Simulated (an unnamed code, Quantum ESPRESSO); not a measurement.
**VN (rock salt): bulk modulus from a few volumes**

How stiff is rock salt VN under hydrostatic load? Each row relaxes cell and atoms at a set pressure. The symmetry of the cell is held, so distortions that would lower it, which this phase may prefer, aren't tested. The phase is followed to these pressures whether or not it stays the stable one.

Calculated with the unnamed code, PBEsol, PAW files of the set soft_1, cutoff 600 eV, Fermi–Dirac smearing 0.05 eV, k-mesh 18×18×18, no spin polarisation, no spin-orbit coupling.

Reference cell, relaxed at zero pressure with PBEsol (Fm-3m): a = 2.8803 Å, b = 2.8803 Å, c = 2.8803 Å, α = 60.00°, β = 60.00°, γ = 60.00°.

```csv
atom,x,y,z
V,0.0000,0.0000,0.0000
N,0.5000,0.5000,0.5000
```

| V (Å³/atom) | V/V0 | P (GPa) | E − E0 (meV/atom) |
| --- | --- | --- | --- |
| 8.5492 | 1.0119 | −3.999 | 1.3 |
| 8.3300 | 0.9860 | 4.998 | 1.8 |
| 8.2202 | 0.9730 | 9.995 | 6.9 |
| 8.1174 | 0.9608 | 14.997 | 14.9 |
| 7.8440 | 0.9285 | 29.990 | 53.0 |

V0 = 8.4483 Å³ an atom, where the residual pressure P0 is −0.011 GPa. **Question.** Fit the Birch–Murnaghan law and give the pressure and the energy at V = 8.0211 Å³ an atom, a row left out above.

With the Eulerian strain f = ½[(V0/V)^(2/3) − 1] and F = (P − P0)/[3f(1 + 2f)^(5/2)], the third-order law is the line F = B0 + (3/2) B0 (B′ − 4) f.

```
       f  F (GPa)
 0.02536   348.44
 0.01350   346.76
 0.00921   346.09
 0.00472   345.32
−0.00394   343.97
```

A straight line through the 5 rows: the means are 0.00977 for f and 346.12 for F, Σ(Δx)² = 0.0004707 and ΣΔxΔy = 0.07209, so the slope is 0.07209/0.0004707 = 153.14 and the intercept 346.12 − (153.14)(0.00977) = 344.62.

Hence B0 = 344.6 GPa and B′ = 4 + (153.1)/(1.5 × 344.6) = 4.30. For the withheld volume f = 0.01760, F = 347.31 GPa and P = 19.98 GPa. The run itself gives 19.98 GPa, so the estimate misses by 0.00 GPa, a rounding's worth.

Integrating the same law gives E − E0 = (9/2) B0 V0 f²[1 + (B′ − 4) f] + P0(V0 − V), with 1 GPa Å³ = 6.2415 meV: 25.4 meV an atom. The run itself gives 25.4 meV, so the estimate misses by 0.0 meV, a rounding's worth.

The same fit over all rows at other levels or in other programs gives B0 = 344 GPa with PBEsol (Quantum ESPRESSO, GBRV).

Measured volume: 8.824 Å³ an atom (doi:10.3390/min10020150, 293 K), so V0 is −4.3 % off. A stiffness follows the volume as d ln B/d ln V = −B′, which moves B0 by about −17 % when it is taken at the measured volume.

The calculation is for a static lattice, while measurements hold thermal and zero-point motion.

Measured cost of this study's runs, whether or not they are used above (cell relaxation, PBEsol, VN, 2 atoms, k-mesh 18×18×18), on shared hosts:

| program | cutoff | hardware | runs | wall time |
| --- | --- | --- | --- | --- |
| unnamed code | 600 eV | 4 threads of Arm Neoverse V2 | 8 | 2.8 to 5.5 s each |

[Logs are printed without paths, hosts, clocks, repeated set-up lines and the standing remarks that a program may print on its own settings, such as how far it seeks lower states.]

[This study's Quantum ESPRESSO runs used version 7.5.]
